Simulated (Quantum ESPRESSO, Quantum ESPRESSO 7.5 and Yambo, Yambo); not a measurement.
## HfS2 (P-3m1): one start, several treatments of the self-energy

Aim: compare treatments of exchange, screening and correlation for the gap of HfS2 (P-3m1).

Calculated with Quantum ESPRESSO 7.5 and Yambo 5.3.0; PBE and many-body steps on it, plane waves.

**Experimental background.**

- Gap 1.96 eV: fundamental indirect gap, quoted from earlier experiment; bulk crystal (quoted in “Stress-Tuned Optical Transitions in Layered 1T-MX2 (M= Hf, Zr, Sn; X= S, Se) Crystals”, 2022, arxiv:2210.12074).

## 1. Starting point

It takes space group P-3m1 (No. 164, trigonal). The conventional cell has a = 3.635 Å, b = 3.635 Å, c = 5.850 Å, α = 90.00°, β = 90.00°, γ = 120.00°. Nearest to Hf lie 6 S at 2.55 Å. S has 3 Hf at 2.55 Å nearest. Farther neighbours and most contacts between anions are not listed.

Geometry: measured lattice (from a paper); atoms relaxed with PBE; the structure entry is the Materials Project's. The runs that relaxed it are not among those shown. Spin-orbit coupling is left out unless a step names it.

## 2. Empty states on the mesh, 6×6×4 mesh, 291 bands

This step: Quantum ESPRESSO 7.5; DFT, PBE, plane waves, norm-conserving pseudopotentials.

The sums over transitions need many empty states on a uniform mesh; this step solves for them.

Contents of pw.in:

```
&control
  calculation = 'nscf'
  prefix = 'x'
  outdir = 'o'
  pseudo_dir = 'pseudo'
/
&system
  ibrav = 0
  nat = 3
  ntyp = 2
  ecutwfc = 50.0
  nbnd = 291
  force_symmorphic = .true.
/
&electrons
  conv_thr = 1e-9
  electron_maxstep = 80
  diago_full_acc = .true.
  diago_thr_init = 5e-6
/
ATOMIC_SPECIES
  Hf 178.49 Hf.upf
  S 32.06 S.upf
CELL_PARAMETERS angstrom
  3.6349998021 0.0000000459 0.0000000000
  -1.8174999408 3.1480021484 0.0000000000
  0.0000000000 0.0000000000 5.8500000000
ATOMIC_POSITIONS crystal
  Hf 0.0000000000 0.0000000000 0.0000000000
  S 0.6666666667 0.3333333333 0.7533873486
  S 0.3333333333 0.6666666667 0.2466126514
K_POINTS automatic
  6 6 4 0 0 0
```

The run is started by

```
> OMP_NUM_THREADS=1 mpirun -n 4 pw.x -nk 4 -in pw.in > pw.out
```

What it wrote:

```text
Program PWSCF v.7.5 starts

     This program is part of the open-source Quantum ESPRESSO suite
     for quantum simulation of materials; please cite
         "P. Giannozzi et al., J. Phys.:Condens. Matter 21 395502 (2009);
         "P. Giannozzi et al., J. Phys.:Condens. Matter 29 465901 (2017);
         "P. Giannozzi et al., J. Chem. Phys. 152 154105 (2020);
     in publications or presentations arising from this work. More details at

     Atomic positions and unit cell read from directory:
     o/x.save/

     Message from routine setup:
[...]
k = 0.0000 0.0000-0.3107 (  2688 PWs)   bands (ev):

[...]
54.3850  54.3850  55.1506  55.3319  55.6667  55.6667  56.7586  57.5501
     [... 25 further rows ...]
   140.8280 142.0896 142.6943 143.1139 143.1139 144.3970 144.3970 144.9966
   145.4920 145.6118 145.6118

          k =-0.0000 0.1925 0.0000 (  2707 PWs)   bands (ev):

     [... further k-points ...]

     highest occupied, lowest unoccupied level (ev):     7.3612    8.3855

     XML data file, pseudopotentials, collected wavefunctions

=------------------------------------------------------------------------------=
   JOB DONE.
=------------------------------------------------------------------------------=
```

Elapsed: 88 s, on 4 MPI ranks of Intel Xeon Platinum 8259CL at 2.50GHz (Skylake/Cascade Lake), shared host; peak memory 0.53 GiB.

Numbers from this step:

```
gap                                                           : 1.024 eV
k of the valence top                                          : 0, 0, 0
k of the conduction bottom                                    : 0, -0.5, -0.5
least direct gap                                              : 1.903 eV
k points computed                                             : 24
lowest point of the top converged band, above the valence top : 137.4986 eV
```

On this mesh the gap is 1.024 eV.

The density comes from a self-consistent run that is not shown.

## 3. Conversion and set-up

This step: Yambo 5.3.0; conversion and set-up on PBE, plane waves, norm-conserving pseudopotentials.

The states are converted to the many-body program's format and the q mesh is built.

The run is started by

```
> (cd o/x.save; p2y > p2y.log; mv SAVE ../..); yambo > setup.log
```

What it wrote:

```text
 Yambo, version 5.3.0

 [02] CORE Variables Setup
 =========================

  [02.01] Unit cells
  ==================

  Cell kind             :  HCP
  Atoms in the cell     :  Hf  S
  number of Hf atoms    :  1
  number of S  atoms    :  2

  List of atomic masses
  Mass of Hf    :  178.4900
  Mass of S     :  32.06000

  List of atomic coordinates    : [cc]
  Hf1       :  0.000000  0.000000  0.000000  order 1
  S1       :  3.434577  1.982954  8.328620  order 2
  S2       : -0.504212E-7   3.96591      2.72628     order 3

[...]
Q [ 1]         [rlu]:  0.000000  0.000000  0.000000
 Q [ 2]         [rlu]:  0.000000  0.000000  0.250000
 Q [ 3]         [rlu]:  0.000000  0.000000 -0.500000
[...]
Q [ 8]         [rlu]:  0.19402E-17  0.33333      0.25000
 Q [ 9]         [rlu]:  0.19402E-17  0.33333     -0.50000
 Q [10]         [rlu]: -0.29102E-17 -0.50000       0.0000
     [... 12 further rows ...]
 Q [23]         [rlu]:  0.19402E-17  0.33333     -0.25000
 Q [24]         [rlu]: -0.166667  0.500000 -0.250000

  [03.01] X indexes
  =================

   [03.01.01] Sigma indexes
   ========================

 [06] Game Over & Game summary
```

## 4. G0W0, Godby-Needs plasmon pole

Now the one-shot GW correction: screening in the RPA, then the self-energy of the levels asked for.

This step: G0W0 on PBE, plane waves, norm-conserving pseudopotentials.

Contents of gw2.in:

```
HF_and_locXC
gw0
dyson
ppa
em1d
rim_cut
RandQpts= 1000000
RandGvec= 1 RL
EXXRLvcs= 50 Ry
VXCRLvcs= 200 Ry
Chimod= "HARTREE"
% BndsRnXp
 1 | 125 |
%
NGsBlkXp= 10 Ry
% LongDrXp
 1 | 1 | 1 |
%
% GbndRnge
 1 | 125 |
%
DysSolver= "n"
ExtendOut
PPAPntXp= 27.21138 eV
% QPkrange
 1 | 1 | 11 | 14 |
 12 | 12 | 11 | 14 |
 8 | 8 | 11 | 14 |
%
```

The run is started by

```
> OMP_NUM_THREADS=1 mpirun -n 4 yambo -F gw2.in -J gw2 -C gw2 > gw2.log
```

What it wrote:

```text
 Yambo, version 5.3.0

 [02] CORE Variables Setup
 =========================

  [... cell, symmetries and grids as in the set-up ...]

  [02.05] Energies & Occupations
  ==============================

  [X] === General ===
  [X] Electronic Temperature                        :  0.000000  0.000000 [eV K]
  [X] Bosonic    Temperature                        :  0.000000  0.000000 [eV K]
  [X] Finite Temperature mode                       : no
  [X] El. density                                   :  0.35852E+24 [cm-3]
  [X] Fermi Level                                   :  7.361181 [eV]

  [X] === Gaps and Widths ===
  [X] Conduction Band Min                           :  1.024320 [eV]
  [X] Valence Band Max                              :  0.000000 [eV]
  [X] Filled Bands                                  :  12
  [X] Empty Bands                                   :   13  291
  [X] Direct Gap                                    :  1.902512 [eV]
  [X] Direct Gap localized at k                     :   8
  [X] Indirect Gap                                  :  1.024320 [eV]
  [X] Indirect Gap between kpts                     :   1  12
  [X] Last valence band width                       :  1.966079 [eV]
  [X] 1st conduction band width                     :  1.693782 [eV]

 [03] Transferred momenta grid and indexing
 ==========================================

 IBZ Q-points                                      :  24
 BZ  Q-points                                      :  144

 K/Q-points units:
 rlu = crystal or reduced units; cc = cartesian coordinates; iku = interal k-units

 Q [ 1]         [rlu]:  0.000000  0.000000  0.000000
 Q [ 2]         [rlu]:  0.000000  0.000000  0.250000
 Q [ 3]         [rlu]:  0.000000  0.000000 -0.500000
 Q [ 4]         [rlu]:  0.97008E-18  0.16667       0.0000
 Q [ 5]         [rlu]:  0.97008E-18  0.16667      0.25000
 Q [ 6]         [rlu]:  0.97008E-18  0.16667     -0.50000
 Q [ 7]         [rlu]:  0.19402E-17  0.33333       0.0000
 Q [ 8]         [rlu]:  0.19402E-17  0.33333      0.25000
 Q [ 9]         [rlu]:  0.19402E-17  0.33333     -0.50000
 Q [10]         [rlu]: -0.29102E-17 -0.50000       0.0000
     [... 12 further rows ...]
 Q [23]         [rlu]:  0.19402E-17  0.33333     -0.25000
 Q [24]         [rlu]: -0.166667  0.500000 -0.250000

 [04] Coloumb potential Random Integration (RIM)
 ===============================================

  [04.01] RIM initialization
  ==========================

  * Diagonal components only detected *

  8 x (sBL volume)        :  0.030505 [a.u.]
  sBZ random points       :  1000000
  Points outside the sBZ  :   7994252
  RL volume               :  0.549095 [a.u.]
  Integrated volume       :  0.549490 [a.u.]

  [04.02] RIM integrals
  =====================

  Gamma point sphere radius             :  0.056677 [a.u.]
  Points outside the sphere             :   799596
  [Int_sBZ(q=0) 1/q^2]*(Vol_sBZ)^(-1/3) =:  7.696334
                                 should be <:  7.795600

  Summary of Coulomb integrals for non-metallic bands |Q|[au] RIM/Bare

  Q [1] 0.100000E-4 0.987267 * Q [2] 0.142091 0.997993
  Q [4] 0.176033 1.082887 * Q [5] 0.226224 1.046306
  Q [22] 0.226224 1.044877 * Q [3] 0.284181 1.005970
  Q [13] 0.304899 1.028800 * Q [6] 0.334285 1.011919
  Q [14] 0.336382 1.022188 * Q [7] 0.352067 1.021675
  Q [23] 0.379658 1.017251 * Q [8] 0.379658 1.017729
[...]
Q [18] 0.545594 1.007704 * Q [11] 0.546881 1.009394
  Q [12] 0.599707 1.006933 * Q [19] 0.609797 1.007673
  Q [20] 0.626133 1.007174 * Q [21] 0.672764 1.005630

 [WARNING] [Xp] User bands 1-125 break level degeneracy

 [05] Dipoles
 ============

  [05.01] Setup: observables and procedures
  =========================================

  [WARNING] [x,Vnl] slows the Dipoles computation. To neglect it rename the ns.kb_pp file

 [06] Dynamic Dielectric Matrix (PPA)
 ====================================

 [WR./gw2//ndb.pp]---------------------------------------------------------------
  Brillouin Zone Q/K grids (IBZ/BZ)                :   24  144   24  144
  RL vectors                                       :   3501 [WF]
  Coulomb cutoff potential                         : none
  Electronic Temperature                           :  0.000000 [K]
  Bosonic    Temperature                           :  0.000000 [K]
  PPA    diel. fun.  energies                      : Perdew, Burke & Ernzerhof(X)+Perdew, Burke & Ernzerhof(C)
  wavefunctions                                    : Perdew, Burke & Ernzerhof(X)+Perdew, Burke & Ernzerhof(C)
  Global Gauge                                     : length
  X matrix size                                    :  251
  X band range                                     :    1  125
  X e/h energy range                               : -1.000000 -1.000000 [eV]
  X Time ordering                                  : R
  X Hxc Kernel                                     : HARTREE
  X Drude frequency                                :  0.000000  0.000000
  X poles                                          :  100.0000 [o/o]
  RL vectors in the sum                            :   3501
  [r,Vnl] included                                 : yes
  Field direction                                  :  0.577350E-5  0.577350E-5  0.577350E-5
  BZ energy Double Grid                            : no
  BZ energy DbGd points                            : 0
  BZ Q point size factor                           : -1.000000
  X Optical Averaged directions                    : none

 [07] Local Exchange-Correlation + Non-Local Fock
 ================================================

 [VXC] Plane waves :  21577
 [EXS] Plane waves :  2731

 QP @ state[ 1 ] K range:  1  1
 QP @ state[ 1 ] b range:  11  14
 QP @ state[ 2 ] K range:   8   8
 QP @ state[ 2 ] b range:  11  14
 QP @ state[ 3 ] K range:  12  12
 QP @ state[ 3 ] b range:  11  14

 [xc] Functional : Perdew, Burke & Ernzerhof(X)+Perdew, Burke & Ernzerhof(C)
 [xc] LIBXC used to calculate xc functional
  PP Number of Atomic Species                      :  2
  NLCC RL compoments                               :  21577
  PP Number of Atomic Species                      :  2
  NLCC RL compoments                               :  21577

 [xc] E_xc :  -10.53219 [Ha]
      E_xc :  -21.06438 [Ry]

  Local XC kind (lXC) : Perdew, Burke & Ernzerhof(X)+Perdew, Burke & Ernzerhof(C)
  Non-Local XC kind (nlXC) : Hartree-Fock

  Corrections @ K [1] :  [eV]
 <11|nlXC|11> = -16.01664  0.13245E-17 <11|lXC|11> = -13.66741  0.000000
 <12|nlXC|12> = -15.85230 -0.87945E-17 <12|lXC|12> = -13.45462  0.000000
 <13|nlXC|13> = -7.973094 -0.48506E-18 <13|lXC|13> = -13.37318  0.000000
 <14|nlXC|14> = -7.973331  0.28443E-17 <14|lXC|14> = -13.37318  0.000000

  Corrections @ K [8] :  [eV]
 <11|nlXC|11> = -15.97020 -0.35864E-17 <11|lXC|11> = -13.28209  0.18882E-15
 <12|nlXC|12> = -15.91569  0.22877E-16 <12|lXC|12> = -13.28488  0.000000
[...]
Corrections @ K [12] :  [eV]
[...]
<12|nlXC|12> = -16.01541  0.32094E-17 <12|lXC|12> = -13.18379  0.000000
 <13|nlXC|13> = -7.829674  0.37779E-17 <13|lXC|13> = -12.33175  0.000000
 <14|nlXC|14> = -7.985028 -0.16061E-18 <14|lXC|14> = -14.61668  0.000000

 [08] Dyson equation: Newton solver
 ==================================

  [08.01] G0W0 (W PPA)
  ====================

  [  GW  ] Bands range     :    1  125
  [GW/PPA] G damping       :  0.100000 [eV]

  QP @ state[ 1 ] K range:  1  1
  QP @ state[ 1 ] b range:  11  14
  QP @ state[ 2 ] K range:   8   8
  QP @ state[ 2 ] b range:  11  14
  QP @ state[ 3 ] K range:  12  12
  QP @ state[ 3 ] b range:  11  14

   Sc/G bands                                       :    1  125
   Sc/G damping                                     :  0.100000 ev
   Sc bands terminator                              : no
   Sx RL components                                 :  2731

   QP @ state[ 1 ] K range                          :  1  1
   QP @ state[ 1 ] b range                          :  11  14
   QP @ state[ 2 ] K range                          :   8   8
   QP @ state[ 2 ] b range                          :  11  14
   QP @ state[ 3 ] K range                          :  12  12
   QP @ state[ 3 ] b range                          :  11  14
   GF energies kind                                 : Perdew, Burke & Ernzerhof(X)+Perdew, Burke & Ernzerhof(C)
   GF WF`s kind                                     : Perdew, Burke & Ernzerhof(X)+Perdew, Burke & Ernzerhof(C)
   Xs energies kind                                 : Perdew, Burke & Ernzerhof(X)+Perdew, Burke & Ernzerhof(C)
   Xs WF`s kind                                     : Perdew, Burke & Ernzerhof(X)+Perdew, Burke & Ernzerhof(C)

 [11] Game Over & Game summary
```

Numbers from this step:

- G0W0 gap on the points computed: 2.135 eV
- starting gap on the mesh: 1.024 eV
- k of the valence top: 0, 0, 0
- k of the conduction bottom: 0, -0.5, -0.5
- least direct G0W0 gap on the computed points: 3.061 eV
- Z at the valence top: 0.7800
- Z at the conduction bottom: 0.8000

The gap on the mesh goes from 1.02 eV to 2.14 eV, a correction of +1.11 eV.

(Continued in part 2 of 2.)

[Paths, hosts, dates, memory and timing lines, banners, echoed tables and standing remarks are left out of the program output.]

[Logs are printed without paths, hosts, clocks, repeated set-up lines and the standing remarks that a program may print on its own settings, such as how far it seeks lower states.]

[Runs of the session that timed out or met a known fault of the program may be left out.]

[Hosts, paths, dates, database ids (printed as entryN), source tags and the programs' standing remarks are cut or masked in the printed files.]
